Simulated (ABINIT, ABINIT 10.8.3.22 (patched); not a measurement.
# CsH (Pm-3m): one start, several treatments of the self-energy

How much does the gap of CsH (Pm-3m) depend on the approximation to the self-energy?

Calculated with ABINIT 10.8.3.22 (patched build); LDA and many-body steps on it, plane waves.

**1. The starting structure**

It takes space group Pm-3m (No. 221, cubic). The conventional cell has a = 3.818 Å, b = 3.818 Å, c = 3.818 Å, α = 90.00°, β = 90.00°, γ = 90.00°. Cs has 8 H at 3.31 Å nearest. Nearest to H lie 8 Cs at 3.31 Å. Farther neighbours are not listed.

The cell and positions are those that the Materials Project relaxed with its own functionals (PBE, PBE+U or r2SCAN), kept fixed. Spin-orbit coupling is left out unless a step names it.

**2. Empty states on the mesh, 4×4×4 mesh, 51 bands**

This step: ABINIT 10.8.3.22 (patched build); DFT, LDA, plane waves, norm-conserving pseudopotentials.

The sums over transitions need many empty states on a uniform mesh; this step solves for them.

run.abi reads:

```
acell 3*1.0 Angstrom
rprim 
  3.818408540000 0.000000000000 0.000000000000
  0.000000000000 3.818408540000 0.000000000000
  0.000000000000 0.000000000000 3.818408540000
ntypat 2
znucl 55 1
natom 2
typat 1 2
xred 
  0.000000000000 0.000000000000 0.000000000000
  0.500000000000 0.500000000000 0.500000000000
pp_dirpath "pseudos"
pseudos "Cs.upf, H.upf"
ecut 31
ngkpt 4 4 4
nshiftk 1
shiftk 0 0 0
kptopt 1
chksymbreak 0
iscf -2
irdden 1
istwfk *1
nband 51
nbdbuf 4
tolwfr 1e-09
nstep 60
prtvol 0
indata_prefix "in"
outdata_prefix "out"
tmpdata_prefix "tmp"
```

Started as:

```sh
$ abinit run.abi > log
```

Numbers of over 12 decimals in the logs are rounded to 6 here.

The log of the run:

```text
.Version 10.8.3.22 of ABINIT. v10.8.2 released Aug 2026.

 Symmetries : space group Pm -3 m (#221); Bravais cP (primitive cubic)
[... echo of the input left out ...]
== DATASET  1 ==================================================================
-   mpi_nproc: 1, omp_nthreads: -1 (-1 if OMP is not activated)

--- !DatasetInfo
iteration_state: {dtset: 1, }
dimensions: {natom: 2, nkpt: 10, mband: 51, nsppol: 1, nspinor: 1, nspden: 1, mpw: 3136, }
cutoff_energies: {ecut:  31.0, pawecutdg:  -1.0, }
[...]
0.97717    1.13198    1.13198    1.14595    1.33458    1.33458    1.33458    1.36430
   1.55041    1.55041    1.55041    1.61818    1.62340    1.62340    1.62868    1.62868
   1.62868    1.67983    1.67983
 prteigrs : prtvol=0 or 1, do not print more k-points.

== END DATASET(S) ==============================================================
================================================================================

 -outvars: echo values of variables after computation  --------
            nband          51
             nkpt          10
          spgroup         221
 [... the other variables as echoed above ...]

 Calculation completed.
```

Elapsed: 24 s, on 1 MPI rank of Arm Neoverse V2, shared host; peak memory 0.08 GiB.

This step gave:

- gap: 2.297 eV
- k of the valence top: 0.5, 0.5, 0.5
- k of the conduction bottom: 0.5, 0, 0
- least direct gap: 2.488 eV
- k points computed: 10
- lowest point of the top converged band, above the valence top: 37.77 eV

On this mesh the gap is 2.297 eV.

The density comes from a self-consistent run that is not shown.

**3. Screening, 4×4×4 mesh, 47 bands, screening to 122.5 eV**

The RPA dielectric matrix is built and inverted for each q.

This step: RPA screening on LDA, plane waves, norm-conserving pseudopotentials.

run.abi: that of step 2 with these lines changed.

```diff
@@ -20,10 +20,11 @@
 chksymbreak 0
-iscf -2
-irdden 1
 istwfk *1
-nband 51
-nbdbuf 4
-tolwfr 1e-09
-nstep 60
-prtvol 0
+occopt 1
+irdwfk 1
+optdriver 3
+nband 47
+ecuteps 4.5
+inclvkb 2
+awtr 1
+symchi 1
 indata_prefix "in"
```

Started as:

```sh
$ abinit run.abi > log
```

The log of the run:

```text
.Version 10.8.3.22 of ABINIT. v10.8.2 released Aug 2026.

 Symmetries : space group Pm -3 m (#221); Bravais cP (primitive cubic)
[... echo of the input left out ...]
== DATASET  1 ==================================================================
-   mpi_nproc: 1, omp_nthreads: -1 (-1 if OMP is not activated)

--- !DatasetInfo
iteration_state: {dtset: 1, }
dimensions: {natom: 2, nkpt: 10, mband: 47, nsppol: 1, nspinor: 1, nspden: 1, mpw: 3136, }
cutoff_energies: {ecut:  31.0, pawecutdg:  -1.0, }
electrons: {nelect:   1.00000000E+01, charge:   0.00000000E+00, occopt:   1.00000000E+00, tsmear:   1.00000000E-02, }

 SCREENING: Calculation of the susceptibility and dielectric matrices

 Based on a program developped by R.W. Godby, V. Olevano, G. Onida, and L. Reining.
 Incorporated in ABINIT by V. Olevano, G.-M. Rignanese, and M. Torrent.
.Using double precision arithmetic ; gwpc =  8

[... cell and pseudopotentials left out ...]
--------------------------------------------------------------------------------

 ==== K-mesh for the wavefunctions ====
 Number of points in the irreducible wedge :    10
[... list of points left out ...]
 Together with 48 symmetry operations and time-reversal symmetry
 yields    64 points in the full Brillouin Zone.

 ==== Q-mesh for the screening function ====
 Number of points in the irreducible wedge :    10
[... list of points left out ...]
 Together with 48 symmetry operations and time-reversal symmetry
 yields    64 points in the full Brillouin Zone.

 setmesh: FFT mesh size selected  =    25x   25x   25
          total number of points  =        15625

 vcoul_init : cutoff-mode = AUXILIARY_FUNCTION
 q-points for optical limit:   1
     1)      0.000010    0.000020    0.000030

- screening: taking advantage of time-reversal symmetry
- Maximum band index for partially occupied states nbvw = 5
- Remaining bands to be divided among processors   nbcw = 42
- Number of bands treated by each node ~42

 Number of electrons calculated from density =   10.0000; Expected =   10.0000
 average of density, n =  0.026617
 r_s =    2.0777
 omega_plasma =   15.7374 [eV]

 calculating chi0 at frequencies [eV] :
  1    0.000000E+00    0.000000E+00
  2    0.000000E+00    1.573743E+01

--------------------------------------------------------------------------------
  q-point number  1        q = ( 0.000000, 0.000000, 0.000000) [r.l.u.]
--------------------------------------------------------------------------------
[... chi0 elements left out ...]
 For q-point:  0.000010 0.000020 0.000030
  dielectric constant =   3.8346
  dielectric constant without local fields =   4.3581

  Average fulfillment of the sum rule on Im[epsilon] for q-point    1 :     72.60  [%]
[... wings left out ...]
  q-point number  2        q = ( 0.250000, 0.000000, 0.000000) [r.l.u.]
--------------------------------------------------------------------------------
[... chi0 elements left out ...]
  Average fulfillment of the sum rule on Im[epsilon] for q-point    2 :     96.11  [%]

 [... 8 further q-points ...]
```

Run time: 14 s. Hardware: 1 MPI rank; peak memory 0.21 GiB.

Numbers from this step:

```yaml
eps_infinity_with_local_fields_on_this_mesh_along_the_program_s_q_direction: 3.835
the_same_without_local_fields: 4.358
plasma_frequency: 15.74 eV
plane_waves_in_the_screening_matrix: 171
```

Local fields lower ε∞ by 12 %. On a Γ-centred mesh this coarse the value itself is usually too large, while a short band sum pulls it down.

**4. G0W0, Godby-Needs plasmon pole**

The self-energy is evaluated for the states that the input lists, and the levels follow from it, in one-shot runs by the linearised quasiparticle equation.

This step: G0W0 on LDA, plane waves, norm-conserving pseudopotentials.

run.abi: that of step 3 with these lines changed.

```diff
@@ -23,8 +23,19 @@
 irdwfk 1
-optdriver 3
+optdriver 4
 nband 47
+gwcalctyp 0
+ecutsigx 31
+symsigma 1
+nkptgw 3
+kptgw 
+  0.5000000000 0.5000000000 0.5000000000
+  0.5000000000 0.0000000000 0.0000000000
+  0.0000000000 0.0000000000 0.0000000000
+bdgw 
+  2 8
+  3 7
+  2 7
 ecuteps 4.5
-inclvkb 2
-awtr 1
-symchi 1
+irdscr 1
+ppmodel 1
 indata_prefix "in"
```

Started as:

```sh
$ abinit run.abi > log
```

The log of the run:

```text
.Version 10.8.3.22 of ABINIT. v10.8.2 released Aug 2026.

 Symmetries : space group Pm -3 m (#221); Bravais cP (primitive cubic)
[... echo of the input left out ...]
== DATASET  1 ==================================================================
-   mpi_nproc: 1, omp_nthreads: -1 (-1 if OMP is not activated)

--- !DatasetInfo
iteration_state: {dtset: 1, }
dimensions: {natom: 2, nkpt: 10, mband: 47, nsppol: 1, nspinor: 1, nspden: 1, mpw: 3136, }
cutoff_energies: {ecut:  31.0, pawecutdg:  -1.0, }
electrons: {nelect:   1.00000000E+01, charge:   0.00000000E+00, occopt:   1.00000000E+00, tsmear:   1.00000000E-02, }

 SIGMA: Calculation of the GW corrections

 Based on a program developped by R.W. Godby, V. Olevano, G. Onida, and L. Reining.
 Incorporated in ABINIT by V. Olevano, G.-M. Rignanese, and M. Torrent.
.Using double precision arithmetic ; gwpc =  8

[... cell and pseudopotentials left out ...]
--------------------------------------------------------------------------------

 ==== K-mesh for the wavefunctions ====
 Number of points in the irreducible wedge :    10
[... list of points left out ...]
 Together with 48 symmetry operations and time-reversal symmetry
 yields    64 points in the full Brillouin Zone.

 ==== Q-mesh for screening function ====
 Number of points in the irreducible wedge :    10
[... list of points left out ...]
 Together with 48 symmetry operations and time-reversal symmetry
 yields    64 points in the full Brillouin Zone.

 vcoul_init : cutoff-mode = AUXILIARY_FUNCTION
 q-points for optical limit:   1
     1)      0.000010    0.000020    0.000030
 setmesh: FFT mesh size selected  =    40x   40x   40
          total number of points  =        64000

 Number of electrons calculated from density =   10.0000; Expected =   10.0000
 average of density, n =  0.026617
 r_s =    2.0777
 omega_plasma =   15.7374 [eV]

 === KS Band Gaps ===
  >>>> For spin  1
   Minimum direct gap =   2.4881 [eV], located at k-point      :   0.5000  0.5000  0.5000
   Fundamental gap    =   2.2974 [eV], Top of valence bands at :   0.5000  0.5000  0.5000
                                       Bottom of conduction at :   0.5000  0.0000  0.0000
 SIGMA fundamental parameters:
 PLASMON POLE MODEL  1
 number of plane-waves for SigmaX                 3071
 number of plane-waves for SigmaC and W            171
 number of plane-waves for wavefunctions          3071
 number of bands                                    47
 number of independent spin polarizations            1
 number of spinorial components                      1
 number of k-points in IBZ                          10
 number of q-points in IBZ                          10
 number of symmetry operations                      48
 number of k-points in BZ                           64
 number of q-points in BZ                           64
 number of frequencies for dSigma/dE                 9
 frequency step for dSigma/dE [eV]                0.25
 number of omega for Sigma on real axis              0
 max omega for Sigma on real axis  [eV]           0.00
 zcut for avoiding poles [eV]                     0.10

 EPSILON^-1 parameters (SCR file):
 dimension of the eps^-1 matrix on file            171
 dimension of the eps^-1 matrix used               171
 number of plane-waves for wavefunctions          3071
 number of bands                                    47
 number of q-points in IBZ                          10
 number of frequencies                               2
 number of real frequencies                          1
 number of imag frequencies                          1

 matrix elements of self-energy operator (all in [eV])

 Perturbative Calculation

--- !SelfEnergy_ee
iteration_state: {dtset: 1, }
kpoint     : [   0.500,    0.500,    0.500, ]
spin       : 1
KS_gap     :    2.488
QP_gap     :    4.417
Delta_QP_KS:    1.929
data: !SigmaeeData |
     Band     E0 <VxcDFT>   SigX SigC(E0)      Z dSigC/dE  Sig(E)    E-E0       E
        2  -6.265 -12.525 -17.202   2.877   0.772  -0.295 -13.915  -1.390  -7.655
        3  -6.265 -12.525 -17.202   2.877   0.772  -0.295 -13.915  -1.390  -7.655
        4  -6.265 -12.525 -17.202   2.877   0.772  -0.295 -13.915  -1.390  -7.655
        5   2.652  -9.762 -12.821   1.710   0.771  -0.297 -10.803  -1.040   1.612
        6   5.141  -7.818  -3.689  -3.051   0.824  -0.214  -6.930   0.888   6.029
        7   5.141  -7.818  -3.689  -3.051   0.824  -0.214  -6.930   0.888   6.029
[...]
--- !SelfEnergy_ee
iteration_state: {dtset: 1, }
kpoint     : [   0.500,    0.000,    0.000, ]
spin       : 1
KS_gap     :    2.559
QP_gap     :    4.576
Delta_QP_KS:    2.017
data: !SigmaeeData |
     Band     E0 <VxcDFT>   SigX SigC(E0)      Z dSigC/dE  Sig(E)    E-E0       E
[...]
--- !SelfEnergy_ee
iteration_state: {dtset: 1, }
kpoint     : [   0.000,    0.000,    0.000, ]
spin       : 1
KS_gap     :    5.220
QP_gap     :    7.444
Delta_QP_KS:    2.224
data: !SigmaeeData |
     Band     E0 <VxcDFT>   SigX SigC(E0)      Z dSigC/dE  Sig(E)    E-E0       E
[...]
5   0.539  -8.712 -12.293   2.132   0.764  -0.309  -9.819  -1.106  -0.568
        6   5.759  -8.498  -3.789  -3.344   0.819  -0.221  -7.380   1.117   6.876
        7   5.759  -8.498  -3.789  -3.344   0.819  -0.221  -7.380   1.117   6.876

== END DATASET(S) ==============================================================
================================================================================

 -outvars: echo values of variables after computation  --------
           etotal      0.0000000000E+00
            nband          47
             nkpt          10
          spgroup         221
 [... the other variables as echoed above ...]

 Calculation completed.
```

Elapsed: 14 s, on 1 MPI rank; peak memory 0.23 GiB.

This step gave:

```yaml
g0w0_gap_on_the_points_computed: 4.278 eV
starting_gap_on_the_mesh: 2.297 eV
k_of_the_valence_top: 0.5, 0.5, 0.5
k_of_the_conduction_bottom: 0.5, 0, 0
z_at_the_valence_top: 0.771
z_at_the_conduction_bottom: 0.826
least_direct_g0w0_gap_on_the_computed_points: 4.417 eV
```

The gap on the mesh goes from 2.30 eV to 4.28 eV, a correction of +1.98 eV.

**5. G0W0, Hybertsen-Louie plasmon pole**

run.abi: that of step 4 with these lines changed.

```diff
@@ -39,3 +39,3 @@
 irdscr 1
-ppmodel 1
+ppmodel 2
 indata_prefix "in"
```

Started as:

```sh
$ abinit run.abi > log
```

The log of the run:

```text
.Version 10.8.3.22 of ABINIT. v10.8.2 released Aug 2026.

 Symmetries : space group Pm -3 m (#221); Bravais cP (primitive cubic)
[... echo of the input left out ...]
== DATASET  1 ==================================================================
-   mpi_nproc: 1, omp_nthreads: -1 (-1 if OMP is not activated)

--- !DatasetInfo
iteration_state: {dtset: 1, }
dimensions: {natom: 2, nkpt: 10, mband: 47, nsppol: 1, nspinor: 1, nspden: 1, mpw: 3136, }
cutoff_energies: {ecut:  31.0, pawecutdg:  -1.0, }
electrons: {nelect:   1.00000000E+01, charge:   0.00000000E+00, occopt:   1.00000000E+00, tsmear:   1.00000000E-02, }

 SIGMA: Calculation of the GW corrections

 Based on a program developped by R.W. Godby, V. Olevano, G. Onida, and L. Reining.
 Incorporated in ABINIT by V. Olevano, G.-M. Rignanese, and M. Torrent.
.Using double precision arithmetic ; gwpc =  8

[... cell and pseudopotentials left out ...]
--------------------------------------------------------------------------------

 ==== K-mesh for the wavefunctions ====
 Number of points in the irreducible wedge :    10
[... list of points left out ...]
 Together with 48 symmetry operations and time-reversal symmetry
 yields    64 points in the full Brillouin Zone.

 ==== Q-mesh for screening function ====
 Number of points in the irreducible wedge :    10
[... list of points left out ...]
 Together with 48 symmetry operations and time-reversal symmetry
 yields    64 points in the full Brillouin Zone.

 vcoul_init : cutoff-mode = AUXILIARY_FUNCTION
 q-points for optical limit:   1
     1)      0.000010    0.000020    0.000030
 setmesh: FFT mesh size selected  =    40x   40x   40
          total number of points  =        64000

 Number of electrons calculated from density =   10.0000; Expected =   10.0000
[...]
number of plane-waves for wavefunctions          3071
 number of bands                                    47
 number of q-points in IBZ                          10
 number of frequencies                               2
 number of real frequencies                          1
 number of imag frequencies                          1

 matrix elements of self-energy operator (all in [eV])

 Perturbative Calculation

--- !SelfEnergy_ee
iteration_state: {dtset: 1, }
kpoint     : [   0.500,    0.500,    0.500, ]
spin       : 1
KS_gap     :    2.488
QP_gap     :    4.571
Delta_QP_KS:    2.083
data: !SigmaeeData |
     Band     E0 <VxcDFT>   SigX SigC(E0)      Z dSigC/dE  Sig(E)    E-E0       E
        2  -6.265 -12.525 -17.202   2.671   0.810  -0.235 -14.150  -1.625  -7.889
        3  -6.265 -12.525 -17.202   2.671   0.810  -0.235 -14.150  -1.625  -7.889
        4  -6.265 -12.525 -17.202   2.671   0.810  -0.235 -14.150  -1.625  -7.889
[...]
--- !SelfEnergy_ee
iteration_state: {dtset: 1, }
kpoint     : [   0.500,    0.000,    0.000, ]
spin       : 1
KS_gap     :    2.559
QP_gap     :    4.743
Delta_QP_KS:    2.184
data: !SigmaeeData |
     Band     E0 <VxcDFT>   SigX SigC(E0)      Z dSigC/dE  Sig(E)    E-E0       E
[...]
--- !SelfEnergy_ee
iteration_state: {dtset: 1, }
kpoint     : [   0.000,    0.000,    0.000, ]
spin       : 1
KS_gap     :    5.220
QP_gap     :    7.677
Delta_QP_KS:    2.457
data: !SigmaeeData |
     Band     E0 <VxcDFT>   SigX SigC(E0)      Z dSigC/dE  Sig(E)    E-E0       E
[...]
6   5.759  -8.498  -3.789  -3.468   0.847  -0.181  -7.447   1.051   6.809
        7   5.759  -8.498  -3.789  -3.468   0.847  -0.181  -7.447   1.051   6.809

== END DATASET(S) ==============================================================
================================================================================

 -outvars: echo values of variables after computation  --------
           etotal      0.0000000000E+00
            nband          47
             nkpt          10
          spgroup         221
 [... the other variables as echoed above ...]

 Calculation completed.
```

Elapsed: 14 s, on 1 MPI rank; peak memory 0.23 GiB.

This step gave:

* G0W0 gap on the points computed: 4.459 eV
* starting gap on the mesh: 2.297 eV
* k of the valence top: 0.5, 0.5, 0.5
* k of the conduction bottom: 0.5, 0, 0
* Z at the valence top: 0.812
* Z at the conduction bottom: 0.85
* least direct G0W0 gap on the computed points: 4.571 eV

Against G0W0 in ABINIT (4×4×4 mesh, 47 bands, screening to 122.5 eV, Godby-Needs plasmon pole), the gap moves by +0.181 eV.

**6. G0W0, von der Linden-Horsch plasmon pole**

run.abi: that of step 5 with these lines changed.

```diff
@@ -39,3 +39,3 @@
 irdscr 1
-ppmodel 2
+ppmodel 3
 indata_prefix "in"
```

Started as:

```sh
$ abinit run.abi > log
```

The log of the run:

```text
.Version 10.8.3.22 of ABINIT. v10.8.2 released Aug 2026.

 Symmetries : space group Pm -3 m (#221); Bravais cP (primitive cubic)
[... echo of the input left out ...]
== DATASET  1 ==================================================================
-   mpi_nproc: 1, omp_nthreads: -1 (-1 if OMP is not activated)

--- !DatasetInfo
iteration_state: {dtset: 1, }
dimensions: {natom: 2, nkpt: 10, mband: 47, nsppol: 1, nspinor: 1, nspden: 1, mpw: 3136, }
cutoff_energies: {ecut:  31.0, pawecutdg:  -1.0, }
[...]
Band     E0 <VxcDFT>   SigX SigC(E0)      Z dSigC/dE  Sig(E)    E-E0       E
[...]
6   5.759  -8.498  -3.789  -3.571   0.859  -0.164  -7.520   0.978   6.737
        7   5.759  -8.498  -3.789  -3.571   0.859  -0.164  -7.520   0.978   6.737

== END DATASET(S) ==============================================================
================================================================================

 -outvars: echo values of variables after computation  --------
           etotal      0.0000000000E+00
            nband          47
             nkpt          10
          spgroup         221
 [... the other variables as echoed above ...]

 Calculation completed.
```

The job ended after 6.3 s (1 MPI rank; peak memory 0.22 GiB).

Numbers from this step:

| Item | Value |
| --- | --- |
| G0W0 gap on the points computed | 4.358 eV |
| starting gap on the mesh | 2.297 eV |
| k of the valence top | 0.5, 0.5, 0.5 |
| k of the conduction bottom | 0.5, 0, 0 |
| least direct G0W0 gap on the computed points | 4.495 eV |

Against G0W0 in ABINIT (4×4×4 mesh, 47 bands, screening to 122.5 eV, Godby-Needs plasmon pole), the gap moves by +0.080 eV.

(Continued in part 2 of 3.)

[Paths, hosts, dates, memory and timing lines, banners, echoed tables and standing remarks are left out of the program output.]

[Logs are printed without paths, hosts, clocks, repeated set-up lines and the standing remarks that a program may print on its own settings, such as how far it seeks lower states.]

[Runs of the session that timed out or met a known fault of the program may be left out.]

[Hosts, paths, dates, database ids (printed as entryN), source tags and the programs' standing remarks are cut or masked in the printed files.]

[G0W0 gaps are taken among the corrected bands and points alone; a level outside them can change the order at an edge.]

[Where the unnamed code stands beside ABINIT at settings called matched, ABINIT's density can come from a denser mesh and the files from another edition; pairs whose starting gaps differed by over 0.03 eV were left out, so agreement reads better than it is.]
